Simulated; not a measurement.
# Charge state +1 of V_Li (site 1) in Li2CdCl4 (Imma), part 2 of 2

Wanted: the geometry of V_Li (site 1) at charge +1 in Li2CdCl4 (Imma), and the states that it brings. We take a cell of 28 host atoms with 1 Li taken out.

Plane-wave PAW DFT, PBEsol; relaxation and single points of a defect supercell at fixed charge in a uniform background.

So far: Starting point; Geometry, PBEsol.

### 3. Single point

Level of this step: plane-wave PAW DFT, PBEsol; single point of a charged defect supercell on the structure relaxed with PBEsol; PAW set soft_1.

This run also reports how far each state near the gap is spread.

File qp1.point/input.yaml:

```yaml
crystal:
  checkpoint: "../qp1.relax_smeared.run"
  host: checkpoint
total_charge: 1
basis:
  ecutwfc: 420
  xc_grid: 2
hamiltonian:
  xc: pbesol
  pseudopotentials: { kind: paw, paw: { folder: soft_1 }, xc_functional: pbe }
kpoints:
  mp_grid: { grid: [1, 1, 1], shift: [0.25, 0.25, 0.25] }
scf:
  occupations: { method: fermi_dirac, width: 0.01 }
  max_iter: 100
output:
  forces: true
  eigenvalues: true
  charged_corrections:
    epsilon: [3.06, 3.23, 3.17]
    static_epsilon: [7.84, 7.61, 7.09]
    defect_position: [0.5, 0.25, 0.642113]
  eigenstates: { localisation: true }
  populations: true
  band_densities: [{ bands: [v1, v1] }, { bands: [c1, c1] }]
  write_density: true
  write_potential: true
  volumetric_format: npy
checkpoint:
  read: "../qp1.relax_smeared.run"
  write: "../qp1.point.run"
  compress: false
  write_wavefunctions: false
  write_every: 100000
```

Run with:

```console
$ dft run input.yaml --threads 4 --pin off --max-ram 15073MiB --backend cpu --events-out ev --progress --plain --runs-dir out
```

Numbers of over 12 decimals in the logs are rounded to 6 here.

The program printed:

```text
[...]
crystal.checkpoint: the structure is that of <dir>, a `relax` run, at its step 8: its result, under pbesol at a charge of 1 e; 27 atoms read, 0 with a starting moment; crystal.structure_sha256 for this input is
[...]
Crystal: 27 atoms, lattice volume = 589.010 Å³
Basis set: ecut = 420 eV, 11523 PW (Γ), exchange–correlation on 100×108×144 points (8 copies of the dense FFT grid, shifted against one another)
Bands: 133, of which v1, the nominal top of the filled ones, is band 106 counted from 1 (105 counted from 0)
Symmetry: 1 space group operations
[...]
k-points: 1
[...]
Stability of the state it starts from, as read at its close in the unpolarized treatment: not read negative (Ritz values of 1 − χ₀K, real part plus size of imaginary part, from 1.1 to 1.1, by its mixing steps under no symmetry)
[...]
SCF iter   1: F=—  HF=-51170.126058 eV  |F-HF|=—  |Δ(HF+E_count)|=         —  Δρ=2.36e-6  dr2=5.90e-8  ethr=8.79e-11  ⟨swp⟩=3.0  Hψ=327  notcnv=0
[...]
SCF iter   3: F=-51170.126058 eV  HF=-51170.126058 eV  |F-HF|=3.07e-8  |Δ(HF+E_count)|=   8.37e-9  Δρ=1.39e-6  dr2=3.36e-8  ethr=2.78e-11  ⟨swp⟩=7.0  Hψ=703  notcnv=0
SCF 1 converged in 3 iterations: F = -51170.126058 eV  dr2 = 3.36e-8
[...]
SCF converged after 3 iterations
Free energy (F): -51170.126058 eV
[...]
Internal energy: -51170.098337 eV  (E = F + TS)
E sigma→0 (E₀):  -51170.112197 eV
Entropy (-TS):   -0.027721 eV (-1.027 meV/atom)
Fermi energy:    2.181408 eV
[...]
--- Forces (eV/Å), atoms counted from 1 ---
  atom   1  Li     0.00233177    -0.00110596    -0.00100209
  atom   2  Li     0.00266735    -0.00270109     0.00271187
  [... 3 atoms left out ...]
  atom   6  Li    -0.00163480     0.00044049    -0.00474778
  [... 2 atoms left out ...]
  atom   9  Cd    -0.00021929    -0.00008222     0.00170164
  [... 1 atom left out ...]
  atom  11  Cd     0.00051269     0.00000282    -0.00570521
  [... 1 atom left out ...]
  atom  13  Cl     0.00245028    -0.00608925     0.00849332
  [... 1 atom left out ...]
  atom  15  Cl    -0.00097337    -0.00542089    -0.00125141
  [... 1 atom left out ...]
  atom  17  Cl    -0.00404067     0.00485363     0.00404536
  atom  18  Cl    -0.00255917     0.00248618     0.00457524
  [... 1 atom left out ...]
  atom  20  Cl    -0.00080076     0.00125904     0.00417809
  [... 1 atom left out ...]
  atom  22  Cl    -0.00128770    -0.00208162     0.00207705
  [... 2 atoms left out ...]
  atom  25  Cl    -0.00016418     0.00188971    -0.00090257
  [... 2 atoms left out ...]
  max |Σ_I F_I| component: 3.06e-5 eV/Å
[...]
F Makov-Payne    = n/a  (the rows are of the electrons' constant alone; dft place-levels tells what screens the charge)
[...]
--- Band table (eV) ---
[...]
--- Löwdin populations: 27 sites ---
  site symbol       q [e]
     0     Li      2.3223
     1     Li      2.3554
  [... 3 atoms left out ...]
     5     Li      2.3171
  [... 2 atoms left out ...]
     8     Cd     18.6134
  [... 1 atom left out ...]
    10     Cd     18.6172
  [... 1 atom left out ...]
    12     Cl      7.4216
  [... 1 atom left out ...]
    14     Cl      7.4572
  [... 1 atom left out ...]
    16     Cl      7.4332
    17     Cl      7.4581
  [... 1 atom left out ...]
    19     Cl      7.5274
  [... 1 atom left out ...]
    21     Cl      7.5242
  [... 2 atoms left out ...]
    24     Cl      7.5300
  [... 2 atoms left out ...]
  spilling = 0.005362 (of n_electrons = 212.000000)
--- Band densities, each state counted as filled ---
  window                                       electrons  max residual (eV)  cut levels
  bands: [v1, v1]                               2.000000             1.6e-9           0
  bands: [c1, c1]                               2.000000             8.7e-9           0
```

Elapsed: 3.5 s, on 4 threads of Arm Neoverse V2, shared host; peak memory 0.74 GiB.

In the SCF lines HF is the Harris–Foulkes energy and dr2 the Hartree energy of the density residual, in eV; the loop may stop once dr2 is under the threshold and the program's other checks hold. Hψ counts applications of the Hamiltonian.

From eigenstates.tsv, first k-point; energies on the run's zero. The participation number counts the atoms that a state is spread over, of 27; bands count from 0.

```
spin  band  energy (eV)  occupation  participation  largest share on  share
both   101        1.941        2.00           13.8              Cl13   0.14
both   102        2.003        2.00           11.4              Cl18   0.14
both   103        2.080        2.00            7.6              Cl17   0.24
both   104        2.154        1.88           11.4              Cl17   0.20
both   105        2.170        1.53           17.9              Cl13   0.09
both   106        2.190        0.59           16.6              Cl13   0.11
both   107        6.928        0.00           15.6               Cd9   0.13
both   108        7.223        0.00           13.8              Cd11   0.16
both   109        7.418        0.00           13.7              Cd10   0.16
both   110        7.639        0.00           13.2               Cd8   0.16
both   111        9.232        0.00           23.3              Cl19   0.07
```

Valence electrons by atom (Löwdin), nearest atoms first, with the excess over far atoms of the same element, which can also hold differences between inequivalent host sites (the log counts sites from 0):

```
atom  distance from the centre (Å)  electrons  excess
Cl13                          2.40      7.422  -0.097
Cl18                          2.43      7.458  -0.061
Cl17                          2.44      7.433  -0.086
Cl15                          2.45      7.457  -0.061
 Cd9                          4.17     18.613  -0.005
Cd11                          4.18     18.617  -0.001
Cl25                          4.20      7.530   0.011
Cl20                          4.23      7.527   0.009
```

Valence density in the bc plane at fractional x = 0.500, through the centre, with atoms of Li and Cd and Cl within 0.45 Å of it. It is the smooth field of the valence electrons, not physical close to the nuclei.

Ten steps, logarithmic in the rise over the least value, from '_' (0 e/Å³) to '@' (20 e/Å³), each cell a mean:
```
@@##==..______..==##@@%%**::______..::**%%
**==::__________::==**++--..________..--++
::....__________....::::....________....::
--::..__________..::----::..________..::--
==--::__________::========--..____..--====
====::..______..::====--==--..____::--==--
==--::__________::========--..____..--====
--::..__________..::----::..________..::--
..__________________....______________....
__________________________________________
__________________________________________
__________________________________________
__________________________________________
__________________________________________
____________________________::****::______
::::..__________....::....__::****--__....
====--..______..--======::....::::....::--
======::..____::==========::________::--==
======::..____::========--::________..--==
====--..______..--======::..________..::--
::::..__________..::::::..____________..::
--::..__________..::--::..____________..::
##**--..______..--**##**==..________..==**
@@%%++..______..++%%@@@@**::..____..--**@@
```
Columns run along b (7.6 Å), rows up along c (10.5 Å). Atoms in or near the plane, at fractional coordinates: Li at (0.75, 0.36), Cd at (0.50, 0.00), Cd at (0.00, 0.00), Cl at (0.52, 0.76), Cl at (0.97, 0.76), Cl at (0.02, 0.24), Cl at (0.48, 0.24).

Electrostatic potential energy in the bc plane at fractional x = 0.500, through the centre, with atoms of Li and Cd and Cl within 0.45 Å of it. With pseudopotentials it is smooth inside the atoms' cores, unlike the true potential.

Ten even steps from '_' (-36 eV) to '@' (10 eV), each cell a mean:
```
..::==%%@@@@@@%%==::..::--**%%@@@@%%**--::
--==##%%@@@@@@%%##==--==++%%@@@@@@@@%%++==
##%%%%@@@@@@@@@@%%%%####%%@@@@@@@@@@@@%%##
**%%@@@@@@@@@@@@@@%%****##@@@@@@@@@@%%##**
..++%%@@@@@@@@@@%%==____::##@@@@@@@@**::__
__::%%@@@@@@@@@@##::______++@@@@@@%%++____
__==%%@@@@@@@@@@%%==____::##@@@@@@@@**..__
**%%@@@@@@@@@@@@@@%%**++##@@@@@@@@@@%%##++
@@@@@@@@@@@@@@@@@@@@@@@@@@@@@@@@@@@@@@@@@@
@@@@@@@@@@@@@@@@@@@@@@@@@@@@@@@@@@@@@@@@@@
@@@@@@@@@@@@@@@@@@@@@@@@@@@@@@@@@@@@@@@@@@
@@@@@@@@@@@@@@@@@@@@@@@@@@@@@@@@@@@@@@@@@@
@@@@@@@@@@@@@@@@@@@@@@@@@@@@@@@@@@@@@@@@@@
@@@@@@@@@@@@@@@@@@@@@@@@@@@@%%####%%%%@@@@
@@@@@@@@@@@@@@@@@@@@@@@@@@%%++::::++%%@@@@
%%%%@@@@@@@@@@@@@@%%%%%%%%%%++....++%%%%%%
::--##@@@@@@@@@@##--::==##%%##++++##%%##==
____--%%@@@@@@%%--______==%%%%%%%%%%%%++__
____--%%@@@@@@%%--______==%%@@@@@@@@%%++__
::--**@@@@@@@@@@##--::==##@@@@@@@@@@@@%%==
##%%%%@@@@@@@@@@%%%%##%%%%@@@@@@@@@@@@%%%%
**##%%@@@@@@@@@@%%##****##%%@@@@@@@@%%##**
::--**%%@@@@@@%%**--::--==##@@@@@@@@##==--
__::==##@@@@@@##==::__..--**%%@@@@%%**--..
```
Columns run along b (7.6 Å; values clipped at the 3rd and 97th percentile), rows up along c (10.5 Å). Atoms in or near the plane, at fractional coordinates: Li at (0.75, 0.36), Cd at (0.50, 0.00), Cd at (0.00, 0.00), Cl at (0.52, 0.76), Cl at (0.97, 0.76), Cl at (0.02, 0.24), Cl at (0.48, 0.24).

### 4. A series in cutoff

File qp1.s0/input.yaml:

```yaml
crystal:
  checkpoint: "../qp1.relax_smeared.run"
  host: checkpoint
total_charge: 1
basis:
  ecutwfc: 300
  xc_grid: 2
hamiltonian:
  xc: pbesol
  pseudopotentials: { kind: paw, paw: { folder: soft_1 }, xc_functional: pbe }
kpoints:
  mp_grid: { grid: [1, 1, 1], shift: [0.25, 0.25, 0.25] }
scf:
  occupations: { method: fermi_dirac, width: 0.01 }
  max_iter: 100
output:
  forces: true
  eigenvalues: true
  charged_corrections:
    epsilon: [3.06, 3.23, 3.17]
    static_epsilon: [7.84, 7.61, 7.09]
    defect_position: [0.5, 0.25, 0.642113]
checkpoint:
  write: "../qp1.s0.run"
  compress: false
  write_wavefunctions: false
  write_every: 100000
```

Single points on the same structure, on Arm Neoverse V2, shared host:

```
setting  threads  energy less the last (eV)  largest force (eV/Å)  SCF cycles   time  peak memory (GiB)
    300        4                     0.2764                 0.011          32    6 s               0.58
    380        4                     0.0152                 0.012          30  6.8 s               0.71
    460        4                     0.0061                 0.012          30    9 s               0.85
    520        4                     0.0035                 0.012          30   10 s               0.97
    700        4                     0.0007                 0.012          30   15 s                1.3
    800        4                     0.0000                 0.012          30   18 s                1.5
```

From the caveats of place-levels on the PBEsol run of this state at one point at (¼, ¼, ¼), each cut to its opening words:

- charge +1: it parts from the run at its places by a charge that spreads by about 3.5 Å along one vector (1.3 Å or more is wide), by its potential at epsilon [3.06, 3.23, [...]
- charge +1: its alignment with the host at atomic sites is doubtful: the mean over the far sites moves by +0.1655 eV from their farther parts to their nearer, more than [...]
- charge +1: its displacements don't fall off away from the defect: farther atoms stand 0.054 Å off the host's places

### 5. Summary of results

```json
{"charge": "+1", "total moment": "none, the run has no spin polarisation", "energy over the lowest state of this charge, uncorrected": "0.19 eV", "energy gained in the first finished relaxation of this state as set up": "0.27 eV, from the randomly displaced start", "largest displacement from the ideal sites": "0.09 Å", "atoms nearest to the centre": "Cl 2.40, Cl 2.43, Cl 2.44, Cl 2.45, Cd 4.17, Cd 4.18, Cl 4.20, Cl 4.23 Å", "states at the filling edge": "filled in part"}
```

In words: At charge +1 the cell relaxes by 0.27 eV from its start (a figure that depends in part on that start) in its first finished relaxation; after the last one (PBEsol) atoms stand up to 0.09 Å from the ideal sites. place-levels (PBEsol) holds charge +1 at 2 μB (lowest) and 0 μB (0.07 eV over the lowest), and puts (+1/0) at 0.00 eV (with band filling) above the valence top, with a gap of 3.66 eV. Another run of this charge, with another spin or start, lies 0.19 eV lower under PBEsol at one point at (¼, ¼, ¼), a margin that sampling or further relaxation can turn. The energy fell by 0.266 eV from the randomly displaced start; against the sites as typed, Cl17 ends farthest off, by 0.09 Å, once the mean shift is taken out. Under PBEsol at one point at (¼, ¼, ¼), some levels at the filling edge are filled in part, under a smearing of 0.01 eV. Fixed occupations did not converge here, and a width of 0.01 eV did. Keep in mind: one k-point off the zone centre stands for the whole zone; the images are only 7.4 Å apart; PBEsol makes the gap too small and tends to spread out bound carriers; spin–orbit coupling, which can matter with heavy atoms, is left out.

[Logs are printed without paths, hosts, clocks, repeated set-up lines and the standing remarks that a program may print on its own settings, such as how far it seeks lower states.]

[Hosts, paths, dates, database ids (printed as entryN), source tags and the programs' standing remarks are cut or masked in the printed files.]

[A defect's name tells the site on which it was built; relaxed atoms can leave that site.]

[For some hosts the program warned that the k-mesh of the response run may be too coarse for force constants and the static dielectric constant; such warnings are not shown here.]
